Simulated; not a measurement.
# Sr_B (0) in a 54-atom cell of BP (F-43m), part 2 of 2

Wanted: the geometry of Sr_B at charge 0 in BP (F-43m), and the states that it brings. We take a cell of 54 host atoms with 1 B taken out and 1 Sr put in.

Plane-wave PAW DFT, r2SCAN; relaxation and single points of a defect supercell.

So far. Step 2 (Relaxation, r2SCAN): Among the atoms that came to bonding distance: P22–P4 2.45 Å (from 3.21).

### Step 3. Single point on the relaxed structure

Level of this step: plane-wave PAW DFT, r2SCAN; single point of a neutral defect supercell on the structure relaxed with r2SCAN; PAW set soft_1.

This run also reports how far each state near the gap is spread, and the spin density at the nuclei.

Input file q0_M1.point/input.yaml:

```yaml
crystal:
  checkpoint: "../q0_M1.relax.run"
  host: checkpoint
basis:
  ecutwfc: 500
  xc_grid: 2
hamiltonian:
  xc: r2scan
  pseudopotentials: { kind: paw, paw: { folder: soft_1 } }
kpoints:
  mp_grid: { grid: [2, 2, 2], shift: [0.5, 0.5, 0.5] }
magnetization:
  spin_polarized: true
  initial_magnetization: 1
  spin_locking: { lock_magnetization: hard }
scf:
  occupations: { method: fixed }
  max_iter: 100
output:
  forces: true
  eigenvalues: true
  charged_corrections:
    epsilon: 9.31
    static_epsilon: 9.42
    defect_position: [0.666667, 0.333333, 0.666667]
  eigenstates: { localisation: true }
  populations: true
  efg: {}
checkpoint:
  read: "../q0_M1.relax.run"
  write: "../q0_M1.point.run"
  compress: false
  write_wavefunctions: false
  write_every: 100000
```

Launch:

```sh
dft run input.yaml --threads 4 --pin off --max-ram 7536MiB --backend cpu --events-out ev --progress --plain --runs-dir out
```

Numbers of over 12 decimals in the logs are rounded to 6 here.

The program printed:

```text
[...]
crystal.checkpoint: the structure is that of <dir>, a `relax` run, at its step 13: its result, under r2scan at a charge of 0 e; 54 atoms read, 0 with a starting moment; crystal.structure_sha256 for this input is
Sr: output.efg is read without spin–orbit coupling, which moves field gradients at and beside such atoms by some per cent and up to a factor of two; PAW files take it under magnetization.noncollinear and magnetization.spin_orbit
[...]
Crystal: 54 atoms, lattice volume = 630.129 Å³
Basis set: ecut = 500 eV, 16049 PW (Γ), exchange–correlation on 144×144×144 points (8 copies of the dense FFT grid, shifted against one another)
Bands: 166, of which v1, the nominal top of the filled ones, is band 112 counted from 1 (111 counted from 0)
Symmetry: 1 space group operations
[...]
k-points: 4 of 8 (time reversal used)
[...]
Stability of the state it starts from, as read at its close in the collinear treatment: not read, because the mixer in use, unlike msr1, does not test its closes by its own steps (another_mixer); its run was given moments
Starting moments: Σ|m| = 1 μB on 54 of 54 sites; this step starts from the density that it was given
[...]
SCF iter   1: F=—  HF=-28141.391070 eV  |F-HF|=—  |Δ(HF+E_count)|=         —  Δρ=3.75e-7 (↑3.58e-7 ↓3.75e-7)  dr2=2.22e-9  dr2_τ=2.24e-11  dr2_m=1.16e-11  M=1.000 μB ∫|m|=1.118 μB  β_m=1.20  ethr=3.15e-12  ⟨swp⟩=3.5  Hψ=3112  notcnv=0
[...]
SCF iter   2: F=-28141.391070 eV  HF=-28141.391070 eV  |F-HF|=5.46e-10  |Δ(HF+E_count)|=  4.87e-10  Δρ=2.78e-7 (↑2.72e-7 ↓2.78e-7)  dr2=1.23e-9  dr2_τ=1.26e-11  dr2_m=1.40e-12  M=1.000 μB ∫|m|=1.118 μB  ethr=1.00e-12  ⟨swp⟩=2.0  Hψ=2252  notcnv=0
SCF 1 converged in 2 iterations: F = -28141.391070 eV  dr2 = 1.23e-9
[...]
this state was not tested for a lower state beside it, because the mixer in use, unlike msr1, does not test its closes by its own steps (another_mixer; see scf.mixing.algorithm and scf.lower_state_search)
SCF converged after 2 iterations
Magnetization: 1.0000 μB (112.0000 up, 111.0000 down)
Absolute magnetization: 1.1215 μB (∫|ρ↑−ρ↓|, with the PAW one-centre terms)
[...]
Per-site moments (μB) at R_I (Å): [(0.00088904, 0.808626), (0.00943924, 0.790540), (-0.000397042, 0.806847), [... 51 left out ...]
Free energy (F): -28141.391070 eV
[...]
Internal energy: -28141.391070 eV  (E = F + TS)
E sigma→0 (E₀):  -28141.391070 eV
Fermi energy:    10.228154 (↑ 10.228154, ↓ 10.145546) eV
[...]
--- Forces (eV/Å), atoms counted from 1 ---
  atom   1  B     -0.00090680    -0.00017574     0.00115273
  atom   2  P      0.00301995    -0.00138751    -0.00123095
  [... 6 atoms left out ...]
  atom   9  B     -0.00500368     0.00324398     0.00163397
  [... 12 atoms left out ...]
  atom  22  P     -0.00398357    -0.00059769    -0.00198118
  [... 1 atom left out ...]
  atom  24  P     -0.00621023     0.00335636    -0.00019855
  [... 3 atoms left out ...]
  atom  28  P     -0.00344760     0.00647282    -0.00840328
  [... 6 atoms left out ...]
  atom  35  B      0.00042644    -0.00086819     0.00298649
  [... 1 atom left out ...]
  atom  37  B     -0.00239337    -0.00517310     0.00415940
  [... 2 atoms left out ...]
  atom  40  P      0.00588612     0.00160868     0.00033108
  [... 6 atoms left out ...]
  atom  47  Sr     0.01509119    -0.00953870     0.00619981
  [... 3 atoms left out ...]
  atom  51  B     -0.00203395    -0.00123129     0.00095527
  [... 1 atom left out ...]
  atom  53  B      0.00011450    -0.00032340     0.00196465
  [... 1 atom left out ...]
  max |Σ_I F_I| component: 5.44e-3 eV/Å
--- PAW observables at the nuclei: V_zz in 10²¹ V/m², potentials from the cell's mean, atoms counted from 1 ---
  [... 16 lines on atoms farther from the defect left out ...]
  atom   9  B  V_zz =    +0.358426   η = 0.8880   by run symmetry: allowed
            electrostatic potential = -326.249247 V   contact ρ = 485.113752 e/Å³   contact ρ_s (e/Å³): all electrons +0.099969, valence +0.101038
  [... 24 lines on atoms farther from the defect left out ...]
  atom  22  P  V_zz =    -6.374254   η = 0.2314   by run symmetry: allowed
[...]
atom  24  P  V_zz =    -8.893963   η = 0.1976   by run symmetry: allowed
[...]
atom  28  P  V_zz =    -9.233986   η = 0.0302   by run symmetry: allowed
[...]
atom  35  B  V_zz =    +0.259768   η = 0.9982   by run symmetry: allowed
[...]
atom  37  B  V_zz =    -0.303252   η = 0.9689   by run symmetry: allowed
[...]
atom  40  P  V_zz =    -4.742773   η = 0.4300   by run symmetry: allowed
[...]
atom  47  Sr V_zz =    -4.984337   η = 0.1421   by run symmetry: allowed
[...]
atom  51  B  V_zz =    +0.287698   η = 0.8769   by run symmetry: allowed
[...]
atom  53  B  V_zz =    -0.283561   η = 0.7324   by run symmetry: allowed
[...]
--- Band table (eV; the first three rows and the last of 8) ---
[...]
[... further k-points left out ...]
--- Löwdin populations: 54 sites ---
  site symbol       q [e]    m [muB]
     0      B      3.6407     0.0022
     1      P      4.2395     0.0012
  [... 6 atoms left out ...]
     8      B      3.7051     0.0174
  [... 12 atoms left out ...]
    21      P      4.6390     0.1415
  [... 1 atom left out ...]
    23      P      4.7971     0.0577
  [... 3 atoms left out ...]
    27      P      4.8252     0.0073
  [... 6 atoms left out ...]
    34      B      3.6612     0.0227
  [... 1 atom left out ...]
    36      B      3.6745     0.0020
  [... 2 atoms left out ...]
    39      P      4.6108     0.2390
  [... 6 atoms left out ...]
    46     Sr      8.1966     0.0090
  [... 3 atoms left out ...]
    50      B      3.6559     0.0094
  [... 1 atom left out ...]
    52      B      3.6651     0.0205
  [... 1 atom left out ...]
  spilling = 0.010192 (of n_electrons = 223.000000)
```

Run time: 52 s. Hardware: 4 threads of Arm Neoverse V2, shared host; peak memory 3 GiB; 3.4 min of CPU time.

States next to the filling edge at the first k-point, on the run's own zero (eigenstates.tsv). The participation number counts the atoms that a state is spread over, of 54; bands count from 0.

```tsv
spin	band	energy (eV)	occupation	participation	largest share on	share
down	105	8.376	1.00	47.0	P22	0.04
down	106	8.487	1.00	45.3	P22	0.04
down	107	8.887	1.00	43.6	P28	0.05
down	108	9.034	1.00	44.0	P40	0.07
down	109	9.727	1.00	18.9	P22	0.16
down	110	10.079	1.00	19.4	P24	0.13
down	111	10.261	0.00	21.1	P40	0.14
down	112	11.418	0.00	47.2	P40	0.04
down	113	11.455	0.00	49.3	P50	0.03
down	114	11.519	0.00	48.0	P14	0.04
down	115	11.726	0.00	44.6	P48	0.04
up	106	8.435	1.00	47.2	B11	0.03
up	107	8.856	1.00	42.8	P28	0.06
up	108	8.951	1.00	43.7	P40	0.07
up	109	9.524	1.00	17.4	P22	0.18
up	110	9.810	1.00	22.8	P40	0.14
up	111	10.070	1.00	13.3	P24	0.21
up	112	11.392	0.00	46.8	P40	0.04
up	113	11.436	0.00	49.0	P22	0.03
up	114	11.487	0.00	48.2	P14	0.03
up	115	11.708	0.00	45.0	P48	0.04
up	116	11.747	0.00	43.0	P38	0.04
```

Under r2SCAN at the first k-point of a 2×2×2 shifted mesh, the highest filled state is spin down, spread over 19 of 54 atoms, and the lowest empty one, 0.18 eV above it, is spin down, spread over 21 of 54 atoms.

Löwdin populations of the atoms near the centre, and their excess over far atoms of the same element, which can also hold differences between inequivalent host sites (the log counts sites from 0):

```tsv
atom	distance from the centre (Å)	electrons	excess
Sr47	0.75	8.197	-
P28	2.06	4.825	0.555
P24	2.22	4.797	0.527
P40	2.81	4.611	0.341
P22	2.85	4.639	0.369
B37	3.19	3.675	0.037
B35	3.20	3.661	0.023
B53	3.21	3.665	0.027
```

The largest moments in the atoms' spheres: P40 0.07, B29 0.05, B11 0.05, P22 0.05, B25 0.02, P24 0.02 μB.

Contact couplings A = (2/3) μ0 ge μB gN μN ρs / (2S h), for each element's most abundant magnetic isotope:

```tsv
atom	isotope	distance from the centre (Å)	contact spin density (e/Å³)	A (MHz)
P40	31P	2.81	1.74	466.6
P22	31P	2.85	1.18	317.8
P20	31P	4.92	0.259	69.5
P16	31P	4.89	0.245	65.8
B29	11B	3.24	0.258	54.9
B11	11B	3.25	0.239	50.8
P34	31P	4.89	0.174	46.8
P2	31P	4.93	0.163	43.6
P24	31P	2.22	0.0910	24.4
B9	11B	3.24	0.1000	21.2
```

From the caveats of place-levels on the r2SCAN run of this state at a 2×2×2 shifted mesh, each cut to its opening words:

- charge 0 (1 μB): the far atoms show a dipole or second moment of the defect's charge, for which the correction takes or leaves out 0.367 eV: further moments aren't read, and [...]
- charge 0 (1 μB): flagged: stability check not made

### Step 4. Summary of results

```yaml
charge: 0
total_moment: 1.00 μB, locked in the input
energy_gained_in_the_first_finished_relaxation_of_this_state_as_set_up: 16.62 eV, from the randomly displaced start
largest_displacement_from_the_ideal_sites: 0.89 Å
neighbours_of_sr47: P 2.51, P 2.52, P 2.60, P 2.68, B 2.71, B 2.73 Å
move_of_sr47_off_its_site: 0.75 Å
highest_filled_state_at_the_first_k_point: spin down, spread over 19 of 54 atoms
lowest_empty_state_at_the_first_k_point: 0.18 eV above it, spin down, spread over 21 of 54 atoms
```

**Reading.** At charge 0 the cell relaxes by 16.62 eV from its start (a figure that depends in part on that start) in its first finished relaxation; after the last one (r2SCAN) atoms stand up to 0.89 Å from the ideal sites; at the first k-point the highest filled state is spread over 19 of 54 atoms and the lowest empty one lies 0.18 eV above it. place-levels (r2SCAN) holds charge 0 at 1 μB, and puts (+1/0) at 0.47 eV and (0/−1) at 0.92 eV above the valence top, with a gap of 1.41 eV. The energy fell by 16.618 eV from the randomly displaced start; against the sites as typed, P22 ends farthest off, by 0.89 Å, once the mean shift is taken out. Sr47 ends 0.75 Å from where it was put, so the defect's name tells the start alone. Under r2SCAN the spin or a carrier reads as spread out; as far as it is, those hyperfine couplings shrink as the cell grows and aren't those of a centre alone. Keep in mind: r2SCAN makes the gap too small and tends to spread out bound carriers.

[Logs are printed without paths, hosts, clocks, repeated set-up lines and the standing remarks that a program may print on its own settings, such as how far it seeks lower states.]

[Hosts, paths, dates, database ids (printed as entryN), source tags and the programs' standing remarks are cut or masked in the printed files.]

[A defect's name tells the site on which it was built; relaxed atoms can leave that site.]

[For some hosts the program warned that the k-mesh of the response run may be too coarse for force constants and the static dielectric constant; such warnings are not shown here.]
